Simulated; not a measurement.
# Charge state −1 of Mn_B in BP (F-43m)

Aim: the structure, spin and electronic states of Mn_B in BP (F-43m) with charge −1. The model is a cell of 54 host atoms with 1 B taken out and 1 Mn put in.

Main program and level: unnamed code; plane-wave PAW DFT, r2SCAN; relaxation and single points of a defect supercell at fixed charge in a uniform background.

### 1. Starting point

The cell holds 54 atoms: 26 B, 27 P and 1 Mn. Cell: a = 9.623 Å, b = 9.623 Å, c = 9.623 Å, α = 60.0°, β = 60.0°, γ = 60.0°. It derives from BP (space group F-43m). Nearest the centre at fractional (0.667, 0.333, 0.667): Mn47 at 0.00 Å, P22 at 1.96 Å, P40 at 1.96 Å, P24 at 1.96 Å, P28 at 1.96 Å, B41 at 3.21 Å, B35 at 3.21 Å, B29 at 3.21 Å. The cell carries charge −1.

The host's dielectric constants go in as inputs: 9.31 for the electrons alone, 9.42 with the ions, computed on the host (DFPT, PBEsol, on the r2SCAN cell), and a cell off the functional's own equilibrium shifts the ionic part.

The cell's shortest repeat is 9.6 Å.

The total moment is held at 3 μB.

### 2. Geometry, r2SCAN

Random displacements of about 0.05 Å break the site symmetry at the start, so that the relaxation can reach a distorted minimum if there is one. Forces are taken on a 2×2×2 shifted mesh. The cell holds 1 electron more than the neutral one, with a uniform background that keeps it neutral on the whole. The moment is locked at 3 μB to get this spin state; other moments, where tried, are runs of their own.

File qm1_M3.relax/input.yaml:

```yaml
crystal:
  lattice:
    - [0.0, 6.80455623, 6.80455623]
    - [6.80455623, 0.0, 6.80455623]
    - [6.80455623, 6.80455623, 0.0]
  atoms:
    - { symbol: B, position: [0.0, 0.0, 0.0] }
    - { symbol: P, position: [0.25, 0.25, 0.25] }
    - { symbol: B, position: [0.0, 0.0, 0.33333333] }
    - { symbol: P, position: [0.25, 0.25, 0.58333333] }
    - { symbol: B, position: [0.0, 0.0, 0.66666667] }
    - { symbol: P, position: [0.25, 0.25, 0.91666667] }
    - { symbol: B, position: [0.0, 0.33333333, 0.0] }
    - { symbol: P, position: [0.25, 0.58333333, 0.25] }
    - { symbol: B, position: [0.0, 0.33333333, 0.33333333] }
    - { symbol: P, position: [0.25, 0.58333333, 0.58333333] }
    - { symbol: B, position: [0.0, 0.33333333, 0.66666667] }
    - { symbol: P, position: [0.25, 0.58333333, 0.91666667] }
    - { symbol: B, position: [0.0, 0.66666667, 0.0] }
    - { symbol: P, position: [0.25, 0.91666667, 0.25] }
    - { symbol: B, position: [0.0, 0.66666667, 0.33333333] }
    - { symbol: P, position: [0.25, 0.91666667, 0.58333333] }
    - { symbol: B, position: [0.0, 0.66666667, 0.66666667] }
    - { symbol: P, position: [0.25, 0.91666667, 0.91666667] }
    - { symbol: B, position: [0.33333333, 0.0, 0.0] }
    - { symbol: P, position: [0.58333333, 0.25, 0.25] }
    - { symbol: B, position: [0.33333333, 0.0, 0.33333333] }
    - { symbol: P, position: [0.58333333, 0.25, 0.58333333] }
    - { symbol: B, position: [0.33333333, 0.0, 0.66666667] }
    - { symbol: P, position: [0.58333333, 0.25, 0.91666667] }
    - { symbol: B, position: [0.33333333, 0.33333333, 0.0] }
    - { symbol: P, position: [0.58333333, 0.58333333, 0.25] }
    - { symbol: B, position: [0.33333333, 0.33333333, 0.33333333] }
    - { symbol: P, position: [0.58333333, 0.58333333, 0.58333333] }
    - { symbol: B, position: [0.33333333, 0.33333333, 0.66666667] }
    - { symbol: P, position: [0.58333333, 0.58333333, 0.91666667] }
    - { symbol: B, position: [0.33333333, 0.66666667, 0.0] }
    - { symbol: P, position: [0.58333333, 0.91666667, 0.25] }
    - { symbol: B, position: [0.33333333, 0.66666667, 0.33333333] }
    - { symbol: P, position: [0.58333333, 0.91666667, 0.58333333] }
    - { symbol: B, position: [0.33333333, 0.66666667, 0.66666667] }
    - { symbol: P, position: [0.58333333, 0.91666667, 0.91666667] }
    - { symbol: B, position: [0.66666667, 0.0, 0.0] }
    - { symbol: P, position: [0.91666667, 0.25, 0.25] }
    - { symbol: B, position: [0.66666667, 0.0, 0.33333333] }
    - { symbol: P, position: [0.91666667, 0.25, 0.58333333] }
    - { symbol: B, position: [0.66666667, 0.0, 0.66666667] }
    - { symbol: P, position: [0.91666667, 0.25, 0.91666667] }
    - { symbol: B, position: [0.66666667, 0.33333333, 0.0] }
    - { symbol: P, position: [0.91666667, 0.58333333, 0.25] }
    - { symbol: B, position: [0.66666667, 0.33333333, 0.33333333] }
    - { symbol: P, position: [0.91666667, 0.58333333, 0.58333333] }
    - { symbol: Mn, position: [0.66666667, 0.33333333, 0.66666667], spin: 3.0 }
    - { symbol: P, position: [0.91666667, 0.58333333, 0.91666667] }
    - { symbol: B, position: [0.66666667, 0.66666667, 0.0] }
    - { symbol: P, position: [0.91666667, 0.91666667, 0.25] }
    - { symbol: B, position: [0.66666667, 0.66666667, 0.33333333] }
    - { symbol: P, position: [0.91666667, 0.91666667, 0.58333333] }
    - { symbol: B, position: [0.66666667, 0.66666667, 0.66666667] }
    - { symbol: P, position: [0.91666667, 0.91666667, 0.91666667] }
  host:
    repeats: [3, 3, 3]
    atoms:
      - { symbol: B, position: [0.0, 0.0, 0.0] }
      - { symbol: P, position: [0.75, 0.75, 0.75] }
total_charge: -1
basis:
  ecutwfc: 500
  xc_grid: 2
hamiltonian:
  xc: r2scan
  pseudopotentials: { kind: paw, paw: { folder: soft_1 } }
kpoints:
  mp_grid: { grid: [2, 2, 2], shift: [0.5, 0.5, 0.5] }
magnetization:
  spin_polarized: true
  initial_magnetization: 3
  spin_locking: { lock_magnetization: hard }
scf:
  occupations: { method: fixed }
  max_iter: 80
output:
  forces: true
  charged_corrections:
    epsilon: 9.31
    static_epsilon: 9.42
    defect_position: [0.666667, 0.333333, 0.666667]
relax:
  f_tol: 0.02
  max_steps: 80
  random_displacement: { amplitude: 0.05, seed: 1780 }
checkpoint:
  write: "../qm1_M3.relax.run"
  compress: false
  write_wavefunctions: true
  write_every: 100000
```

The run is started by

```bash
$ dft run input.yaml --threads 4 --pin off --max-ram 7536MiB --backend cpu --events-out ev --progress --plain --runs-dir out
```

Numbers of over 12 decimals in the logs are rounded to 6 here.

Output:

```text
[... repeated set-up lines and file paths are left out, and long positions are rounded to six places ...]
Warning: This run holds its total moment fixed (magnetization.spin_locking.lock_magnetization: hard) and mixes its density by anderson or broyden (scf.mixing.algorithm, typed or taken by auto). [...]
Engine: dft, aarch64-unknown-linux-gnu
Pseudopotentials: kind: paw
Pseudopotential: B, paw, valence charge 3, recommended cutoff 500 eV (meta_gga), soft_1/B.paw
Pseudopotential: P, paw, valence charge 5, recommended cutoff 500 eV (meta_gga), soft_1/P.paw
Pseudopotential: Mn, paw, valence charge 15, recommended cutoff 500 eV (meta_gga), soft_1/Mn.paw
Functional definition: r2SCAN
  parameter k0 = 0.174
  parameter k1 = 0.065
  parameter a1 = 4.9479
  exchange = r2scan_x(k0 = k0, k1 = k1, a1 = a1)
  correlation = r2scan_c
Crystal: 54 atoms, lattice volume = 630.129 Å³
Basis set: ecut = 500 eV, 16049 PW (Γ), exchange–correlation on 144×144×144 points (8 copies of the dense FFT grid, shifted against one another)
Bands: 170, of which v1, the nominal top of the filled ones, is band 115 counted from 1 (114 counted from 0)
Symmetry: 1 space group operations
k-points: 4 of 8 (time reversal used)
Non-local potential: B, projectors of the file, l = 0: 2, l = 1: 2, l = 2: 1
Non-local potential: P, projectors of the file, l = 0: 2, l = 1: 2, l = 2: 1
Non-local potential: Mn, projectors of the file, l = 0: 3, l = 1: 2, l = 2: 3, l = 3: 1
PAW form: soft (Blöchl's): semilocal exchange-correlation on the pseudo side does not see the compensation charge
PAW frozen core: B, regenerated for the run's functional (the file was generated under x = pbe(κ = 0.804, μ = 0.219515), c = pbe(β = 0.066725))
PAW frozen core: P, regenerated for the run's functional (the file was generated under x = pbe(κ = 0.804, μ = 0.219515), c = pbe(β = 0.066725))
PAW frozen core: Mn, regenerated for the run's functional (the file was generated under x = pbe(κ = 0.804, μ = 0.219515), c = pbe(β = 0.066725))
PAW one-centre angular grid: B, 302 points (default); XC on 223 of its mesh's 2233 points in the sphere
PAW one-centre angular grid: P, 302 points (default); XC on 160 Gauss nodes
PAW one-centre angular grid: Mn, 590 points (default); XC on 160 Gauss nodes
Initial density: superposition of atomic densities (chi_scale 0.1, normalization cell, long waves kept (reshape's long-wave potential 0.16 eV rms))
Starting moments: Σ|m| = 3 μB on 1 of 54 sites
Initial wavefunctions: pseudopotential atomic-orbital guess
Functional: x = r2scan, c = r2scan; τ floored in thin density (d = 2e-4 eV/Å³)
SCF iter   1: F=—  HF=-28500.520055 eV  |F-HF|=—  |Δ(HF+E_count)|=         —  Δρ=8.82e-2 (↑4.76e-2 ↓8.82e-2)  dr2=1.63e2  dr2_τ=1.72e0  dr2_m=4.44e0  M=3.000 μB ∫|m|=3.002 μB  β_m=1.20  ethr=3.10e-3  ⟨swp⟩=5.8  Hψ=5120  notcnv=0  defer=410
preconditioner: auto → Resta (q_TF=auto, 2.305 Å⁻¹)  ε∞=4.7  [insulator: Δε(μ)=0.081 eV  Ē_g=11.503 eV  n_scr=136 (ndim 8)  ℏωp=22.0 eV  f_vac=0.000  ε∞_Penn≈4.7]
spin=Collinear: Resta preconditioning applied to the charge; magnetization (m = ρ↑ − ρ↓) channel mixes plain (no charge-response kernel on spin).
SCF iter   2: F=—  HF=-28488.596834 eV  |F-HF|=—  |Δ(HF+E_count)|=    1.19e1  Δρ=6.17e-2 (↑5.02e-2 ↓6.17e-2)  dr2=7.68e1  dr2_τ=5.46e-1  dr2_m=3.92e-1  M=3.000 μB ∫|m|=3.034 μB  β_m=1.20  ethr=3.10e-3  ⟨swp⟩=5.9  Hψ=3060  notcnv=0  defer=411  κ⁻¹=1.0e0(r=1)
SCF iter   3: F=—  HF=-28483.616101 eV  |F-HF|=—  |Δ(HF+E_count)|=    4.98e0  Δρ=2.85e-2 (↑2.85e-2 ↓2.56e-2)  dr2=1.86e1  dr2_τ=4.78e-2  dr2_m=6.49e-1  M=3.000 μB ∫|m|=3.163 μB  β_m=1.20  ethr=3.10e-3  ⟨swp⟩=4.1  Hψ=2453  notcnv=0  defer=421  κ⁻¹=1.4e-2(r=2)
SCF iter   4: F=—  HF=-28480.749771 eV  |F-HF|=—  |Δ(HF+E_count)|=    2.87e0  Δρ=1.62e-2 (↑1.48e-2 ↓1.62e-2)  dr2=3.71e0  dr2_τ=1.91e-2  dr2_m=5.63e-1  M=3.000 μB ∫|m|=3.329 μB  β_m=1.20  ethr=3.10e-3  ⟨swp⟩=3.0  Hψ=2397  notcnv=0  defer=415  κ⁻¹=1.2e-2(r=3)
SCF iter   5: F=—  HF=-28481.114643 eV  |F-HF|=—  |Δ(HF+E_count)|=   3.65e-1  Δρ=7.26e-3 (↑7.18e-3 ↓7.26e-3)  dr2=7.19e-1  dr2_τ=5.54e-3  dr2_m=1.36e-1  M=3.000 μB ∫|m|=3.319 μB  β_m=1.20  ethr=1.62e-3  ⟨swp⟩=3.4  Hψ=2300  notcnv=0  defer=421  κ⁻¹=5.2e-4(r=4)
SCF iter   6: F=—  HF=-28481.247883 eV  |F-HF|=—  |Δ(HF+E_count)|=   1.33e-1  Δρ=5.65e-3 (↑2.89e-3 ↓5.65e-3)  dr2=2.09e-1  dr2_τ=1.32e-3  dr2_m=7.30e-2  M=3.000 μB ∫|m|=3.205 μB  β_m=1.20  ethr=3.14e-4  ⟨swp⟩=2.8  Hψ=2022  notcnv=0  defer=428  κ⁻¹=1.1e-4(r=5)
SCF iter   7: F=—  HF=-28481.325492 eV  |F-HF|=—  |Δ(HF+E_count)|=   7.76e-2  Δρ=1.15e-3 (↑1.05e-3 ↓1.15e-3)  dr2=1.09e-2  dr2_τ=3.83e-4  dr2_m=3.08e-3  M=3.000 μB ∫|m|=3.230 μB  β_m=1.20  ethr=9.12e-5  ⟨swp⟩=2.8  Hψ=2018  notcnv=0  defer=428  κ⁻¹=3.1e-5(r=6)
SCF iter   8: F=—  HF=-28481.333596 eV  |F-HF|=—  |Δ(HF+E_count)|=   8.10e-3  Δρ=5.92e-4 (↑5.80e-4 ↓5.92e-4)  dr2=4.00e-3  dr2_τ=1.09e-4  dr2_m=1.78e-4  M=3.000 μB ∫|m|=3.242 μB  β_m=1.20  ethr=4.78e-6  ⟨swp⟩=3.0  Hψ=1916  notcnv=0  defer=428  κ⁻¹=2.2e-6(r=7)
SCF iter   9: F=—  HF=-28481.336074 eV  |F-HF|=—  |Δ(HF+E_count)|=   2.48e-3  Δρ=3.83e-4 (↑2.10e-4 ↓3.83e-4)  dr2=1.10e-3  dr2_τ=1.42e-5  dr2_m=1.41e-4  M=3.000 μB ∫|m|=3.246 μB  β_m=1.20  ethr=1.75e-6  ⟨swp⟩=2.0  Hψ=2202  notcnv=0  defer=428  κ⁻¹=6.7e-7(r=8)
SCF iter  10: F=—  HF=-28481.336713 eV  |F-HF|=—  |Δ(HF+E_count)|=   6.39e-4  Δρ=1.44e-4 (↑1.15e-4 ↓1.44e-4)  dr2=2.58e-4  dr2_τ=1.14e-6  dr2_m=8.46e-6  M=3.000 μB ∫|m|=3.242 μB  β_m=1.20  ethr=4.79e-7  ⟨swp⟩=3.0  Hψ=1910  notcnv=0  defer=428  κ⁻¹=4.4e-7(r=8)
SCF iter  11: F=—  HF=-28481.336848 eV  |F-HF|=—  |Δ(HF+E_count)|=   1.36e-4  Δρ=1.25e-4 (↑7.60e-5 ↓1.25e-4)  dr2=1.17e-4  dr2_τ=6.16e-7  dr2_m=4.48e-6  M=3.000 μB ∫|m|=3.240 μB  β_m=1.20  ethr=1.13e-7  ⟨swp⟩=3.0  Hψ=1905  notcnv=0  defer=428  κ⁻¹=9.4e-7(r=8)
SCF iter  12: F=—  HF=-28481.336931 eV  |F-HF|=—  |Δ(HF+E_count)|=   8.24e-5  Δρ=1.17e-4 (↑6.73e-5 ↓1.17e-4)  dr2=8.58e-5  dr2_τ=4.41e-7  dr2_m=3.88e-6  M=3.000 μB ∫|m|=3.240 μB  β_m=1.20  ethr=5.12e-8  ⟨swp⟩=3.0  Hψ=1900  notcnv=0  defer=428  κ⁻¹=6.0e-7(r=8)
SCF iter  13: F=—  HF=-28481.337046 eV  |F-HF|=—  |Δ(HF+E_count)|=   1.15e-4  Δρ=1.10e-4 (↑6.23e-5 ↓1.10e-4)  dr2=7.43e-5  dr2_τ=3.29e-7  dr2_m=3.73e-6  M=3.000 μB ∫|m|=3.240 μB  β_m=1.20  ethr=3.75e-8  ⟨swp⟩=3.0  Hψ=1924  notcnv=0  defer=428  κ⁻¹=7.4e-7(r=8)
SCF iter  14: F=—  HF=-28481.337294 eV  |F-HF|=—  |Δ(HF+E_count)|=   2.48e-4  Δρ=1.04e-4 (↑5.43e-5 ↓1.04e-4)  dr2=6.39e-5  dr2_τ=3.36e-7  dr2_m=4.05e-6  M=3.000 μB ∫|m|=3.240 μB  β_m=1.20  ethr=3.24e-8  ⟨swp⟩=4.0  Hψ=2820  notcnv=0  defer=428  κ⁻¹=2.7e-6(r=8)
[...]
SCF iter  12: F=—  HF=-28483.682686 eV  |F-HF|=—  |Δ(HF+E_count)|=   2.90e-5  Δρ=2.04e-5 (↑1.12e-5 ↓2.04e-5)  dr2=2.74e-6  dr2_τ=1.45e-8  dr2_m=1.62e-7  M=3.000 μB ∫|m|=3.428 μB  β_m=1.20  ethr=2.11e-9  ⟨swp⟩=4.8  Hψ=2947  notcnv=0  defer=428  κ⁻¹=1.3e-5(r=8)
SCF iter  13: F=—  HF=-28483.682698 eV  |F-HF|=—  |Δ(HF+E_count)|=   1.20e-5  Δρ=1.68e-5 (↑9.72e-6 ↓1.68e-5)  dr2=1.91e-6  dr2_τ=1.08e-8  dr2_m=1.05e-7  M=3.000 μB ∫|m|=3.427 μB  β_m=1.20  ethr=1.20e-9  ⟨swp⟩=4.0  Hψ=2876  notcnv=0  defer=428  κ⁻¹=1.0e-4(r=8)
SCF iter  14: F=—  HF=-28483.682711 eV  |F-HF|=—  |Δ(HF+E_count)|=   1.24e-5  Δρ=1.41e-5 (↑6.92e-6 ↓1.41e-5)  dr2=1.19e-6  dr2_τ=7.88e-9  dr2_m=1.03e-7  M=3.000 μB ∫|m|=3.426 μB  β_m=1.20  ethr=8.36e-10  ⟨swp⟩=5.0  Hψ=2904  notcnv=0  defer=428  κ⁻¹=3.9e-4(r=8)
SCF iter  15: F=—  HF=-28483.682713 eV  |F-HF|=—  |Δ(HF+E_count)|=   1.99e-6  Δρ=9.97e-6 (↑6.40e-6 ↓9.97e-6)  dr2=7.19e-7  dr2_τ=4.79e-9  dr2_m=2.98e-8  M=3.000 μB ∫|m|=3.426 μB  β_m=1.20  ethr=5.18e-10  ⟨swp⟩=4.0  Hψ=2827  notcnv=0  defer=428  κ⁻¹=8.2e-3(r=8)
SCF iter  16: F=—  HF=-28483.682714 eV  |F-HF|=—  |Δ(HF+E_count)|=   1.20e-6  Δρ=3.25e-6 (↑3.25e-6 ↓2.78e-6)  dr2=8.14e-8  dr2_τ=1.01e-9  dr2_m=8.47e-9  M=3.000 μB ∫|m|=3.426 μB  β_m=1.20  ethr=4.37e-11  ⟨swp⟩=3.6  Hψ=5296  notcnv=0  κ⁻¹=7.8e-3(r=8)
SCF iter  17: F=-28483.682714 eV  HF=-28483.682714 eV  |F-HF|=6.08e-8  |Δ(HF+E_count)|=   2.46e-7  Δρ=2.07e-6 (↑1.65e-6 ↓2.07e-6)  dr2=2.84e-8  dr2_τ=4.43e-10  dr2_m=2.68e-9  M=3.000 μB ∫|m|=3.426 μB  ethr=3.56e-11  ⟨swp⟩=5.9  Hψ=4214  notcnv=0
SCF 9 converged in 17 iterations: F = -28483.682714 eV  dr2 = 2.84e-8
relax step   9: F+E_penalty+E_count = -28483.68271404 eV  Δ(F+E_penalty+E_count) = -4.902e-4 eV  max|allowed force component| = 1.125e-2 eV/Å  Δτ_max = 0.0117 Å  (17 SCF iters, accepted)
NSCF: frozen V_eff on 4 k-points
the band table was solved once a step of the walk had ended and its energy, with any forces and stress, was formed, with the checks that follow a solve (7867 applications of the Hamiltonian). They found nothing against the state; [...]
iter 1 solved again at ethr=1.24e-11 eV; its pass at ethr=3.10e-3 eV (dr2=2.84e-8 eV) is discarded
SCF iter   1: F=—  HF=-28483.682714 eV  |F-HF|=—  |Δ(HF+E_count)|=         —  Δρ=2.07e-6 (↑1.65e-6 ↓2.07e-6)  dr2=2.84e-8  dr2_τ=4.44e-10  dr2_m=2.69e-9  M=3.000 μB ∫|m|=3.426 μB  β_m=1.20  ethr=1.24e-11  ⟨swp⟩=1.0  Hψ=3792  notcnv=0
SCF iter   2: F=-28483.682714 eV  HF=-28483.682714 eV  |F-HF|=4.27e-8  |Δ(HF+E_count)|=   3.20e-8  Δρ=1.44e-6 (↑1.29e-6 ↓1.44e-6)  dr2=1.71e-8  dr2_τ=2.00e-10  dr2_m=6.63e-10  M=3.000 μB ∫|m|=3.426 μB  ethr=1.24e-11  ⟨swp⟩=4.0  Hψ=3243  notcnv=0
SCF 10 converged in 2 iterations: F = -28483.682714 eV  dr2 = 1.71e-8
NSCF: frozen V_eff on 4 k-points
the band table was solved once a step of the walk had ended and its energy, with any forces and stress, was formed, with the checks that follow a solve (5010 applications of the Hamiltonian). They found nothing against the state; [...]
SCF converged after 2 iterations
Stability not checked: this state was not tested for a lower state beside it, because the mixer in use, unlike msr1, does not test its closes by its own steps (another_mixer; see scf.mixing.algorithm and scf.lower_state_search)
Magnetization: 3.0000 μB (116.0000 up, 113.0000 down)
Absolute magnetization: 3.4303 μB (∫|ρ↑−ρ↓|, with the PAW one-centre terms)
Spin contamination: 0.1774 ħ² per cell (⟨S²⟩ above its minimum at these occupations)
Per-site moments (μB) at R_I (Å): [(0.000769896, 0.810253), (-0.00251224, 0.802871), (-0.000143926, 0.810241), [... 51 left out ...]
Free energy (F): -28483.682714 eV
Harris-Foulkes:  -28483.682714 eV  (|F-HF|=4.27e-8)
Internal energy: -28483.682714 eV  (E = F + TS)
E sigma→0 (E₀):  -28483.682714 eV
Fermi energy:    10.910787 (↑ 11.009589, ↓ 10.648913) eV
--- Per-component energies (eV) ---
  E_band       = 238.736546
  E_kinetic    = 3567.932705
  E_local      = -5077.392216  (includes V_loc(G=0)·N_el)
  E_nonlocal   = 1512.089255
  E_hartree    = 1910.063175
  E_xc         = -2830.437384
  E_vxc        = -3080.673521  (∫ρ·V_xc dr)
  E_paw        = -18695.544585  (= ΣΔE_a)
  E_vpaw       = -647.524553  (= ΣTr[D̂ρ^β])
  E_aug_tail   = 0.000084  (compensation charges beyond the density's cutoff)
  E_vtau       = 144.178321  (kinetic-family band-sum trace: ∫τ·v_τ [+ j·A + Jᵃ·Aᵃ] dr)
  E_ewald      = -8867.178468
  E_core_change = -3.215281  (= ΣΔE_core)
  E_smearing   = -0.000000  (= −TS)
  E_closure    = 0.000000  (closes the sum)
  E_deformation_potential = -16.566252  (in the stress; not in F)
  Σ components = -28483.682714   (vs F -28483.682714, Δ=0.00e0)
--- Forces (eV/Å), atoms counted from 1 ---
  atom   1  B     -0.00022409     0.00190163    -0.00023559
  atom   2  P     -0.00177544    -0.00245194    -0.00079072
  [... 19 atoms left out ...]
  atom  22  P     -0.00059118     0.00103152     0.00282017
  [... 1 atom left out ...]
  atom  24  P      0.00130130    -0.00194962    -0.00717778
  atom  25  B      0.00346355     0.00488790    -0.00062080
  [... 2 atoms left out ...]
  atom  28  P     -0.00475376    -0.00418660     0.00188568
  atom  29  B      0.00519612     0.00431506     0.00202173
  [... 5 atoms left out ...]
  atom  35  B      0.00062059     0.00296518    -0.00411773
  [... 4 atoms left out ...]
  atom  40  P     -0.00485249    -0.01128572     0.00034105
  atom  41  B     -0.00135842     0.00228822    -0.00063694
  [... 3 atoms left out ...]
  atom  45  B     -0.00149326     0.00174588     0.00010359
  [... 1 atom left out ...]
  atom  47  Mn    -0.00084315     0.00262636    -0.00212130
  [... 7 atoms left out ...]
  max |Σ_I F_I| component: 2.40e-3 eV/Å
--- Charged-cell corrections in eV (Makov–Payne, q = -1.000 e, ε = 9.420) ---
  F (periodic)     = -28483.682714  (uncorrected; the corrections below are reported, never added to it)
  E_corr1          = +0.257494  (monopole, q²α_M/2εL)
  F Makov-Payne    = -28483.425220  (F + E_corr1; no measured alignment; for a localised charge, not one spread in a band: unchecked)
  no potential alignment in this run, which stands beside a crystal: run the host's input off dft write-host-input, and read the two finished runs by dft place-levels (neither reads a slab, a wire or a sheet, whose cell leaves a vacuum)
--- Band table (eV; the first three rows and the last of 8) ---
  k-point 0 ↑: bands = ["-72.7818", "-40.9130", "-40.0854", "-40.0318", [... 162 left out ...] "15.9002", "15.9681", "16.0984", "16.1472"]
  k-point 1 ↑: bands = ["-72.7818", "-40.9130", "-40.0854", "-40.0318", [... 162 left out ...] "15.8828", "15.9237", "16.0433", "16.0692"]
  [... further k-points left out ...]
--- Relaxed structure (9 steps of the walk, 7 accepted, 0 SCFs on fresh bases) ---
  F+E_penalty+E_count = -28483.68271404 eV   max|allowed force component| = 1.125e-2 eV/Å
  atoms:
    - { symbol: B, position: [-0.000337, -0.000113, 0.000665] }
    - { symbol: P, position: [0.249474, 0.250033, 0.250061] }
    [... 19 atoms left out ...]
    - { symbol: P, position: [0.572607, 0.238364, 0.574756] }
    [... 1 atom left out ...]
    - { symbol: P, position: [0.581421, 0.245043, 0.930183] }
    - { symbol: B, position: [0.333227, 0.331790, 0.002332] }
    [... 2 atoms left out ...]
    - { symbol: P, position: [0.575535, 0.608649, 0.576829] }
    - { symbol: B, position: [0.328491, 0.331742, 0.667187] }
    [... 5 atoms left out ...]
    - { symbol: B, position: [0.330370, 0.669299, 0.667294] }
    [... 4 atoms left out ...]
    - { symbol: P, position: [0.931480, 0.243796, 0.581988] }
    - { symbol: B, position: [0.665074, -0.004651, 0.667179] }
    [... 3 atoms left out ...]
    - { symbol: B, position: [0.665977, 0.333017, 0.330314] }
    [... 1 atom left out ...]
    - { symbol: Mn, position: [0.660133, 0.338116, 0.658291] }
    [... 7 atoms left out ...]
```

It took 17 min on 4 threads of Arm Neoverse V1, shared host; peak memory 3.7 GiB; 68 min of CPU time.

The steps of the relaxation:

```csv
step,energy less that of the first step (eV),largest force component (eV/Å)
1,0.0000,3.6041
2,-1.9806,1.3230
3,-2.3312,0.1234
4,-2.3335,0.1087
5,-2.3380,0.0389
6,-2.3237,0.2187
7,-2.3385,0.0260
8,-2.3315,0.1902
9,-2.3390,0.0113
```

Relaxation steps 6, 8 were tried and not accepted.

The atoms that moved most (Å, from the sites as typed, ahead of the random displacement, the mean shift of all atoms taken out):

```csv
atom,dx,dy,dz,length
P22,-0.140,-0.130,-0.148,0.242
P28,0.126,-0.096,0.123,0.200
P40,-0.054,0.093,0.063,0.124
P24,0.056,0.080,-0.043,0.107
Mn47,-0.027,-0.100,-0.008,0.104
B29,-0.010,-0.028,-0.040,0.050
B41,-0.030,-0.006,-0.039,0.049
B53,0.029,-0.004,0.034,0.045
```

The largest force component ends at 0.0113 eV/Å, within the tolerance of 0.02 eV/Å. The energy fell by 2.34 eV, counted from the randomly displaced start.

Neighbours of Mn47 at the end:

```csv
atom,distance (Å)
P28,2.129
P22,2.129
P40,2.136
P24,2.139
B45,3.153
B51,3.177
B29,3.180
B35,3.182
B9,3.208
B25,3.230
B41,3.233
```

(Continued in part 2 of 2.)

[Logs are printed without paths, hosts, clocks, repeated set-up lines and the standing remarks that a program may print on its own settings, such as how far it seeks lower states.]

[Hosts, paths, dates, database ids (printed as entryN), source tags and the programs' standing remarks are cut or masked in the printed files.]

[A defect's name tells the site on which it was built; relaxed atoms can leave that site.]

[For some hosts the program warned that the k-mesh of the response run may be too coarse for force constants and the static dielectric constant; such warnings are not shown here.]
